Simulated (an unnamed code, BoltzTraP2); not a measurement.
# CuI: band edges, effective masses and transport, part 2 of 3

How do electrons and holes move in CuI? Find the band edges, their curvature and the transport coefficients against doping.

unnamed code; DFT LDA, scalar-relativistic, plane waves, PAW.

So far, gap on the ground-state mesh (eV): step 2 (a first look on a coarse mesh) 0.858; step 3 (relaxing cell and atoms, k-mesh 6×6×6, smearing width 0.02 eV) 0.818. The relaxed cell has a, b, c = 6.676, 6.943, 4.254 Å (conventional setting).

## 5. Tight relaxation

The runs that follow take small differences, which need a base closer to rest than an ordinary relaxation gives.

input.yaml reads:

```yaml
crystal:
  lattice:
    - [3.338104249, -3.4714174009, 0.0]
    - [3.338104249, 3.4714174009, 0.0]
    - [0.0, 0.0, 4.2543698302]
  atoms:
    - { symbol: Cu, position: [0.4149238184, 0.5850761816, 0.75] }
    - { symbol: Cu, position: [0.5850761816, 0.4149238184, 0.25] }
    - { symbol: I, position: [0.7838772079, 0.2161227921, 0.75] }
    - { symbol: I, position: [0.2161227921, 0.7838772079, 0.25] }
kpoints:
  mp_grid: { grid: [6, 6, 6] }
hamiltonian:
  xc: lda
scf:
  occupations: { method: fixed }
output:
  forces: true
  stress: true
  eigenvalues: true
relax:
  adjacent_minimum: "off"
  f_tol: 0.001
  max_steps: 60
  cell: { stress_tol: 0.01 }
```

The run is started by

```sh
$ dft run input.yaml --threads 2 --pin off --max-ram 5120MiB --backend cpu --events-out ev --progress --plain --runs-dir out
```

Numbers of over 12 decimals in the logs are rounded to 6 here.

Log:

```text
[...]
Crystal: 4 atoms, lattice volume = 98.599 Å³
Basis set: ecut = 420 eV, 1919 PW (Γ)
Bands: 44, of which v1, the nominal top of the filled ones, is band 36 counted from 1 (35 counted from 0)
Symmetry: 8 space group operations
[...]
k-points: 52 of 216
[...]
--- Relaxed structure (5 steps of the walk, 4 accepted, 1 SCFs on fresh bases) ---
[...]
cell:  # Å, volume = 98.3151 Å³
    - [3.329382, -3.468583, 0.0]
    - [3.329382, 3.468583, 0.0]
    - [0.0, 0.0, 4.256716]
  atoms:
    - { symbol: Cu, position: [0.414818, 0.585182, 0.75] }
    - { symbol: Cu, position: [0.585182, 0.414818, 0.25] }
    - { symbol: I, position: [0.784078, 0.215922, 0.75] }
    - { symbol: I, position: [0.215922, 0.784078, 0.25] }
[key lines of the parts left out:]
SCF converged after 6 iterations
Free energy (F): -27823.263211 eV
Fermi energy:    9.773256 eV
P = ⅓ Tr σ = -0.0007 GPa (-0.007 kbar)
```

Run time: 10 s. Hardware: 2 threads of AMD EPYC 9R45, shared host; peak memory 0.55 GiB; 20 s of CPU time.

Relaxation path:

| step | energy less that of the first step (eV) | largest force component (eV/Å) | pressure (GPa) | volume (Å³) |
| --- | --- | --- | --- | --- |
| 1 | 0.0000 | 0.0012 | -0.02 | 98.60 |
| 2 | -0.0001 | 0.0008 | 0.01 | 98.43 |
| 3 | -0.0001 | 0.0033 | 0.02 | 98.32 |
| 4 | -0.0001 | 0.0072 | -0.04 | 98.31 |
| 5 | -0.0001 | 0.0003 | 0.00 | 98.32 |
| 6* | 0.0000 | 0.0003 | 0.00 | 98.32 |

Relaxation steps marked * repeat the geometry before them on a plane-wave basis chosen anew for their cell, so energy and pressure can jump there. Relaxation step 4 was tried and not accepted.

The run keeps the 8 symmetry operations that it works with, so distortions that break them were not tested.

| conventional cell, symmetrised | before | after | change |
| --- | --- | --- | --- |
| a (Å) | 6.676 | 6.659 | -0.3 % |
| b (Å) | 6.943 | 6.937 | -0.1 % |
| c (Å) | 4.254 | 4.257 | +0.1 % |
| volume (Å³/atom) | 24.65 | 24.58 | -0.3 % |

The relaxed structure:

```xyz
4
Lattice="3.3294 -3.4686 0.0000 3.3294 3.4686 0.0000 0.0000 0.0000 4.2567" Properties=species:S:1:pos:R:3 pbc="T T T"
Cu    3.3294    0.5909    3.1925
Cu    3.3294   -0.5909    1.0642
I     3.3294   -1.9707    3.1925
I     3.3294    1.9707    1.0642
```

Numbers from this step:

```yaml
pressure: -6.98e-4 GPa
volume_per_atom: 24.58 Å³
gap_on_the_ground_state_mesh: 0.8172 eV
direct_gap_on_the_ground_state_mesh: 0.8172 eV
```

The cell shrank by 0.3 % in volume.

## 6. Band mesh and path

Transport needs the bands over the whole zone. They are solved at fixed density on 12×12×14 points, with empty bands.

input.yaml reads:

```yaml
crystal:
  lattice:
    - [3.3293817427, -3.4685827748, 0.0]
    - [3.3293817427, 3.4685827748, 0.0]
    - [0.0, 0.0, 4.2567156956]
  atoms:
    - { symbol: Cu, position: [0.414817983, 0.585182017, 0.75] }
    - { symbol: Cu, position: [0.585182017, 0.414817983, 0.25] }
    - { symbol: I, position: [0.7840777713, 0.2159222287, 0.75] }
    - { symbol: I, position: [0.2159222287, 0.7840777713, 0.25] }
kpoints:
  mp_grid: { grid: [6, 6, 6] }
  band_path:
    path:
      - [[0.0, 0.0, 0.0], [-0.5, 0.5, 0.0], [-0.48033666, 0.51966334, 0.0]]
      - [[0.48033666, 0.48033666, 0.0], [0.0, 0.0, 0.0], [0.0, 0.0, 0.5], [0.48033666, 0.48033666, 0.5]]
      - [[-0.48033666, 0.51966334, 0.5], [-0.5, 0.5, 0.5], [-0.5, 0.5, 0.0]]
      - [[0.0, 0.0, 0.0], [0.0, 0.5, 0.0], [0.0, 0.5, 0.5], [0.0, 0.0, 0.5], [-0.5, 0.5, 0.5]]
    npoints: 8
hamiltonian:
  xc: lda
scf:
  occupations: { method: gaussian, width: 0.01 }
  n_extra_bands: 10
output:
  eigenvalues: true
  boltztrap: { nscf_kmesh: [12, 12, 14] }
checkpoint:
  read: start.run
  write: ck
  compress: false
  write_wavefunctions: false
  write_every: 100000
```

Log:

```text
[...]
Crystal: 4 atoms, lattice volume = 98.315 Å³
Basis set: ecut = 420 eV, 1911 PW (Γ)
Bands: 46, of which v1, the nominal top of the filled ones, is band 36 counted from 1 (35 counted from 0)
Symmetry: 8 space group operations
[...]
k-points: 52 of 216
[...]
Stability of the state it starts from, as read at its close in the unpolarized treatment: not read negative (Ritz values of 1 − χ₀K, real part plus size of imaginary part, from 1.0 to 3.0, by its mixing steps under the symmetry group of the SCF that read it)
[...]
SCF iter   3: F=-27823.263211 eV  HF=-27823.263211 eV  |F-HF|=2.18e-11  |Δ(HF+E_count)|=  1.46e-11  Δρ=1.80e-7  dr2=1.50e-11  ethr=1.00e-12  ⟨swp⟩=1.0  Hψ=4992  notcnv=0
SCF 1 converged in 3 iterations: F = -27823.263211 eV  dr2 = 1.50e-11
[...]
NSCF: frozen V_eff on 92 k-points
[...]
SCF converged after 3 iterations
Free energy (F): -27823.263211 eV
[...]
Internal energy: -27823.263211 eV  (E = F + TS)
E sigma→0 (E₀):  -27823.263211 eV
Fermi energy:    10.181874 eV
[...]
--- Band table (eV; the first three rows and the last of 52) ---
  k-point 0: bands = [... 32 lower, 8.0142, 8.0536, 8.5642, 9.7733, 10.5905, 10.9895, 11.7158, 14.3464, ... 6 higher]
  k-point 1: bands = [... 32 lower, 7.9852, 8.1401, 8.5226, 8.9377, 11.2903, 11.3890, 12.4482, 14.7212, ... 6 higher]
  k-point 2: bands = [... 32 lower, 7.9073, 7.9345, 8.0363, 8.0469, 12.1429, 12.5232, 13.5962, 15.0125, ... 6 higher]
  k-point 51: bands = [... 32 lower, 7.6039, 7.6039, 7.8251, 7.8251, 14.0569, 14.0569, 15.0893, 15.0893, ... 6 higher]
```

Wall time 9.9 s (2 threads); peak memory 0.92 GiB.

Electronic bands along the path, in eV, zero at the Fermi level of the run; v1 is the highest filled band, c1 the lowest empty one:

| point | v4 | v3 | v2 | v1 | c1 | c2 | c3 | c4 |
| --- | --- | --- | --- | --- | --- | --- | --- | --- |
| Γ | -2.17 | -2.13 | -1.62 | -0.41 | 0.41 | 0.81 | 1.53 | 4.17 |
| halfway | -2.58 | -2.03 | -1.81 | -1.14 | 1.63 | 2.29 | 2.90 | 3.41 |
| Y | -2.56 | -1.61 | -1.37 | -0.82 | 0.76 | 2.21 | 3.09 | 4.63 |
| halfway | -2.56 | -1.62 | -1.36 | -0.82 | 0.76 | 2.22 | 3.09 | 4.63 |
| C0 | -2.56 | -1.64 | -1.34 | -0.81 | 0.77 | 2.22 | 3.10 | 4.62 |
| jump to Σ0 | -2.56 | -1.64 | -1.34 | -0.81 | 0.77 | 2.22 | 3.10 | 4.62 |
| halfway | -2.58 | -2.19 | -1.15 | -0.62 | 1.05 | 2.24 | 2.48 | 3.74 |
| Γ | -2.17 | -2.13 | -1.62 | -0.41 | 0.41 | 0.81 | 1.53 | 4.17 |
| halfway | -2.23 | -2.06 | -1.92 | -1.73 | 1.47 | 1.76 | 2.95 | 4.88 |
| Z | -2.60 | -2.60 | -2.33 | -2.33 | 3.23 | 3.23 | 3.40 | 3.40 |
| halfway | -2.62 | -2.62 | -1.68 | -1.68 | 2.75 | 2.75 | 3.55 | 3.55 |
| A0 | -2.58 | -2.58 | -2.35 | -2.35 | 3.87 | 3.87 | 4.87 | 4.87 |
| jump to E0 | -2.58 | -2.58 | -2.35 | -2.35 | 3.87 | 3.87 | 4.87 | 4.87 |
| halfway | -2.58 | -2.58 | -2.35 | -2.35 | 3.87 | 3.87 | 4.90 | 4.90 |
| T | -2.58 | -2.58 | -2.36 | -2.36 | 3.88 | 3.88 | 4.91 | 4.91 |
| halfway | -2.44 | -2.17 | -2.04 | -1.93 | 2.54 | 3.02 | 4.77 | 5.14 |
| Y | -2.56 | -1.61 | -1.37 | -0.82 | 0.76 | 2.21 | 3.09 | 4.63 |
| jump to Γ | -2.17 | -2.13 | -1.62 | -0.41 | 0.41 | 0.81 | 1.53 | 4.17 |
| halfway | -2.43 | -2.02 | -1.84 | -0.78 | 1.33 | 1.63 | 2.14 | 3.77 |
| S | -2.56 | -2.04 | -1.89 | -1.19 | 1.92 | 2.64 | 3.02 | 3.39 |
| halfway | -2.35 | -2.02 | -1.88 | -1.77 | 2.03 | 2.27 | 3.46 | 4.04 |
| R | -2.63 | -2.63 | -1.74 | -1.74 | 1.41 | 1.41 | 2.82 | 2.82 |
| halfway | -2.62 | -2.62 | -1.97 | -1.97 | 2.17 | 2.17 | 3.33 | 3.33 |
| Z | -2.60 | -2.60 | -2.33 | -2.33 | 3.23 | 3.23 | 3.40 | 3.40 |
| halfway | -2.57 | -2.57 | -2.35 | -2.35 | 1.78 | 1.78 | 3.96 | 3.96 |
| T | -2.58 | -2.58 | -2.36 | -2.36 | 3.88 | 3.88 | 4.91 | 4.91 |

The path shows a direct gap of 0.82 eV (valence top at Γ, conduction bottom at Γ).

## 7. Search between mesh points

An extremum need not lie on a mesh point. Small steps around each candidate give slope and curvature, and a Newton step moves towards the true extremum.

input.yaml, the sections that differ from step 6:

```yaml
kpoints:
  mp_grid: { grid: [6, 6, 6] }
output:
  eigenvalues: true
  eigenstates:
    kpoints:
      - [0.0, -0.5, 0.428571429]
      - [0.027933858, -0.472066142, 0.428571429]
      - [-0.029101769, -0.470898231, 0.428571429]
      - [0.0, -0.5, 0.464285714]
      - [-0.000825838, -0.459669722, 0.428571429]
      - [0.040330278, -0.500825838, 0.428571429]
      - [0.01975222, -0.48024778, 0.453825242]
      - [0.01975222, -0.48024778, 0.403317615]
      - [-0.020578058, -0.479421942, 0.453825242]
      - [-0.020578058, -0.479421942, 0.403317615]
      - [-0.027933858, -0.527933858, 0.428571429]
      - [0.029101769, -0.529101769, 0.428571429]
      - [0.0, -0.5, 0.392857143]
      - [0.000825838, -0.540330278, 0.428571429]
      - [-0.040330278, -0.499174162, 0.428571429]
      - [-0.01975222, -0.51975222, 0.403317615]
      - [-0.01975222, -0.51975222, 0.453825242]
      - [0.020578058, -0.520578058, 0.403317615]
      - [0.020578058, -0.520578058, 0.453825242]
# crystal, hamiltonian, scf, checkpoint: as in step 6
```

Log:

```text
[...]
Crystal: 4 atoms, lattice volume = 98.315 Å³
Basis set: ecut = 420 eV, 1911 PW (Γ)
Bands: 46, of which v1, the nominal top of the filled ones, is band 36 counted from 1 (35 counted from 0)
Symmetry: 8 space group operations
[...]
k-points: 52 of 216
[...]
SCF iter   3: F=-27823.263211 eV  HF=-27823.263211 eV  |F-HF|=2.18e-11  |Δ(HF+E_count)|=  1.46e-11  Δρ=1.80e-7  dr2=1.50e-11  ethr=1.00e-12  ⟨swp⟩=1.0  Hψ=4992  notcnv=0
SCF 1 converged in 3 iterations: F = -27823.263211 eV  dr2 = 1.50e-11
[...]
SCF converged after 3 iterations
Free energy (F): -27823.263211 eV
[...]
Internal energy: -27823.263211 eV  (E = F + TS)
E sigma→0 (E₀):  -27823.263211 eV
Fermi energy:    10.181874 eV
[...]
--- Band table (eV; the first three rows and the last of 52) ---
  k-point 0: bands = [... 32 lower, 8.0142, 8.0536, 8.5642, 9.7733, 10.5905, 10.9895, 11.7158, 14.3464, ... 6 higher]
  k-point 1: bands = [... 32 lower, 7.9852, 8.1401, 8.5226, 8.9377, 11.2903, 11.3890, 12.4482, 14.7212, ... 6 higher]
  k-point 2: bands = [... 32 lower, 7.9073, 7.9345, 8.0363, 8.0469, 12.1429, 12.5232, 13.5962, 15.0125, ... 6 higher]
  k-point 51: bands = [... 32 lower, 7.6039, 7.6039, 7.8251, 7.8251, 14.0569, 14.0569, 15.0893, 15.0893, ... 6 higher]
```

It took 2 s on 2 threads; peak memory 0.53 GiB; 3.7 s of CPU time.

## 8. Search between mesh points

input.yaml, the sections that differ from step 7:

```yaml
output:
  eigenvalues: true
  eigenstates:
    kpoints:
      - [0.0, -0.5, 0.457246727]
      - [0.009311286, -0.490688714, 0.457246727]
      - [-0.00970059, -0.49029941, 0.457246727]
      - [0.0, -0.5, 0.469151488]
      - [-0.000275279, -0.486556574, 0.457246727]
      - [0.013443426, -0.500275279, 0.457246727]
      - [0.006584073, -0.493415927, 0.465664664]
      - [0.006584073, -0.493415927, 0.448828789]
      - [-0.006859353, -0.493140647, 0.465664664]
      - [-0.006859353, -0.493140647, 0.448828789]
      - [-0.009311286, -0.509311286, 0.457246727]
      - [0.00970059, -0.50970059, 0.457246727]
      - [0.0, -0.5, 0.445341965]
      - [0.000275279, -0.513443426, 0.457246727]
      - [-0.013443426, -0.499724721, 0.457246727]
      - [-0.006584073, -0.506584073, 0.448828789]
      - [-0.006584073, -0.506584073, 0.465664664]
      - [0.006859353, -0.506859353, 0.448828789]
      - [0.006859353, -0.506859353, 0.465664664]
# crystal, kpoints, hamiltonian, scf, checkpoint: as in step 7
```

Log:

```text
[...]
Crystal: 4 atoms, lattice volume = 98.315 Å³
Basis set: ecut = 420 eV, 1911 PW (Γ)
Bands: 46, of which v1, the nominal top of the filled ones, is band 36 counted from 1 (35 counted from 0)
Symmetry: 8 space group operations
[...]
k-points: 52 of 216
[...]
--- Band table (eV; the first three rows and the last of 52) ---
  k-point 0: bands = [... 32 lower, 8.0142, 8.0536, 8.5642, 9.7733, 10.5905, 10.9895, 11.7158, 14.3464, ... 6 higher]
  k-point 1: bands = [... 32 lower, 7.9852, 8.1401, 8.5226, 8.9377, 11.2903, 11.3890, 12.4482, 14.7212, ... 6 higher]
  k-point 2: bands = [... 32 lower, 7.9073, 7.9345, 8.0363, 8.0469, 12.1429, 12.5232, 13.5962, 15.0125, ... 6 higher]
  k-point 51: bands = [... 32 lower, 7.6039, 7.6039, 7.8251, 7.8251, 14.0569, 14.0569, 15.0893, 15.0893, ... 6 higher]
[key lines of the parts left out:]
SCF converged after 3 iterations
Free energy (F): -27823.263211 eV
Fermi energy:    10.181874 eV
```

The job ended after 2 s (2 threads; peak memory 0.53 GiB; 3.8 s of CPU time).

## 9. Curvature at the band edges

Central differences along 13 directions give the curvature at each extremum. Two step lengths are used, which the caption names.

input.yaml, the sections that differ from step 8:

```yaml
output:
  eigenvalues: true
  eigenstates:
    kpoints:
      - [0.0, 0.0, 0.0]
      - [0.0042391, 0.0042391, 0.0]
      - [-0.004416337, 0.004416337, 0.0]
      - [0.0, 0.0, 0.005419819]
      - [-0.000125325, 0.006120318, 0.0]
      - [0.006120318, -0.000125325, 0.0]
      - [0.002997497, 0.002997497, 0.003832391]
      - [0.002997497, 0.002997497, -0.003832391]
      [... 204 more points cut here ...]
# crystal, kpoints, hamiltonian, scf, checkpoint: as in step 8
```

Log:

```text
[...]
Crystal: 4 atoms, lattice volume = 98.315 Å³
Basis set: ecut = 420 eV, 1911 PW (Γ)
Bands: 46, of which v1, the nominal top of the filled ones, is band 36 counted from 1 (35 counted from 0)
Symmetry: 8 space group operations
[...]
k-points: 52 of 216
[...]
SCF iter   3: F=-27823.263211 eV  HF=-27823.263211 eV  |F-HF|=2.18e-11  |Δ(HF+E_count)|=  1.46e-11  Δρ=1.80e-7  dr2=1.50e-11  ethr=1.00e-12  ⟨swp⟩=1.0  Hψ=4992  notcnv=0
SCF 1 converged in 3 iterations: F = -27823.263211 eV  dr2 = 1.50e-11
[...]
SCF converged after 3 iterations
Free energy (F): -27823.263211 eV
[...]
Internal energy: -27823.263211 eV  (E = F + TS)
E sigma→0 (E₀):  -27823.263211 eV
Fermi energy:    10.181874 eV
[...]
--- Band table (eV; the first three rows and the last of 52) ---
  k-point 0: bands = [... 32 lower, 8.0142, 8.0536, 8.5642, 9.7733, 10.5905, 10.9895, 11.7158, 14.3464, ... 6 higher]
  k-point 1: bands = [... 32 lower, 7.9852, 8.1401, 8.5226, 8.9377, 11.2903, 11.3890, 12.4482, 14.7212, ... 6 higher]
  k-point 2: bands = [... 32 lower, 7.9073, 7.9345, 8.0363, 8.0469, 12.1429, 12.5232, 13.5962, 15.0125, ... 6 higher]
  k-point 51: bands = [... 32 lower, 7.6039, 7.6039, 7.8251, 7.8251, 14.0569, 14.0569, 15.0893, 15.0893, ... 6 higher]
```

Run time: 6.1 s. Hardware: 2 threads; peak memory 0.69 GiB; 12 s of CPU time.

Numbers from this step:

| Item | Value |
| --- | --- |
| gap | 0.8172 eV |
| least direct gap at the extrema | 0.8172 eV |

Principal masses from central differences at 0.008 and 0.03 1/Å; none where several bands meet, where no mass tensor could be fitted or where the gap at the point is too small for a parabola. Band extrema:

| band | point | k1 | k2 | k3 | valleys in the zone | degeneracy | E - E_VBM (eV) | direct gap there (eV) | m1 (m_e) | m2 (m_e) | m3 (m_e) | DOS mass of one valley (m_e) | conductivity mass (m_e) | non-parabolicity (1/eV) |
| --- | --- | --- | --- | --- | --- | --- | --- | --- | --- | --- | --- | --- | --- | --- |
| conduction | Γ | 0 | 0 | 0 | 1 | 1 | 0.8172 | 0.8172 | 0.139 | 0.184 | 0.84 | 0.278 | 0.217 | - |
| conduction | Y | -0.5 | -0.5 | 0 | 1 | 1 | 1.17 | 1.578 | 0.138 | 0.249 | 1.6 | 0.38 | 0.252 | - |
| conduction | (0,-0.5,0.46) | 0 | -0.5 | 0.4593 | 4 | 1 | 1.79 | 3.104 | 0.283 | 0.508 | 1.35 | 0.579 | 0.481 | - |
| valence | Γ | 0 | 0 | 0 | 1 | 1 | 0 | 0.8172 | 0.131 | 0.539 | 2.61 | 0.57 | 0.305 | - |

Cartesian directions of the cell. Directional masses, by row:

| band | point | branch from the edge | offset from the edge (eV) | m along 100 (m_e) | m along 010 (m_e) | m along 001 (m_e) | m along 110 (m_e) | m along 101 (m_e) | m along 011 (m_e) | m along 111 (m_e) |
| --- | --- | --- | --- | --- | --- | --- | --- | --- | --- | --- |
| conduction | Γ | 1 | 0 | 0.832 | 0.184 | 0.139 | 0.302 | 0.239 | 0.158 | 0.217 |
| conduction | Y | 1 | 0 | 1.59 | 0.249 | 0.138 | 0.432 | 0.254 | 0.177 | 0.252 |
| conduction | (0,-0.5,0.46) | 1 | 0 | 0.538 | 0.419 | 0.506 | 1.27 | 0.522 | 0.459 | 0.856 |
| conduction | (0,-0.5,0.46) | 2 | 0.0985 | 1.05 | 0.175 | 0.728 | 0.289 | 0.858 | 0.282 | 0.362 |
| valence | Γ | 1 | 0 | 2.62 | 0.539 | 0.131 | 0.894 | 0.25 | 0.211 | 0.305 |

The refined gap is 0.817 eV, within a few meV of the value on the ground-state mesh. Spin–orbit coupling is left out, and with these heavy atoms it can move the edges and change the masses.

[end of part 2 of 3]

[Launcher and loader lines and one remark on files are left out of these logs.]

[Logs are printed without paths, hosts, clocks, repeated set-up lines and the standing remarks that a program may print on its own settings, such as how far it seeks lower states.]

[Hosts, paths, dates, database ids (printed as entryN), source tags and the programs' standing remarks are cut or masked in the printed files.]
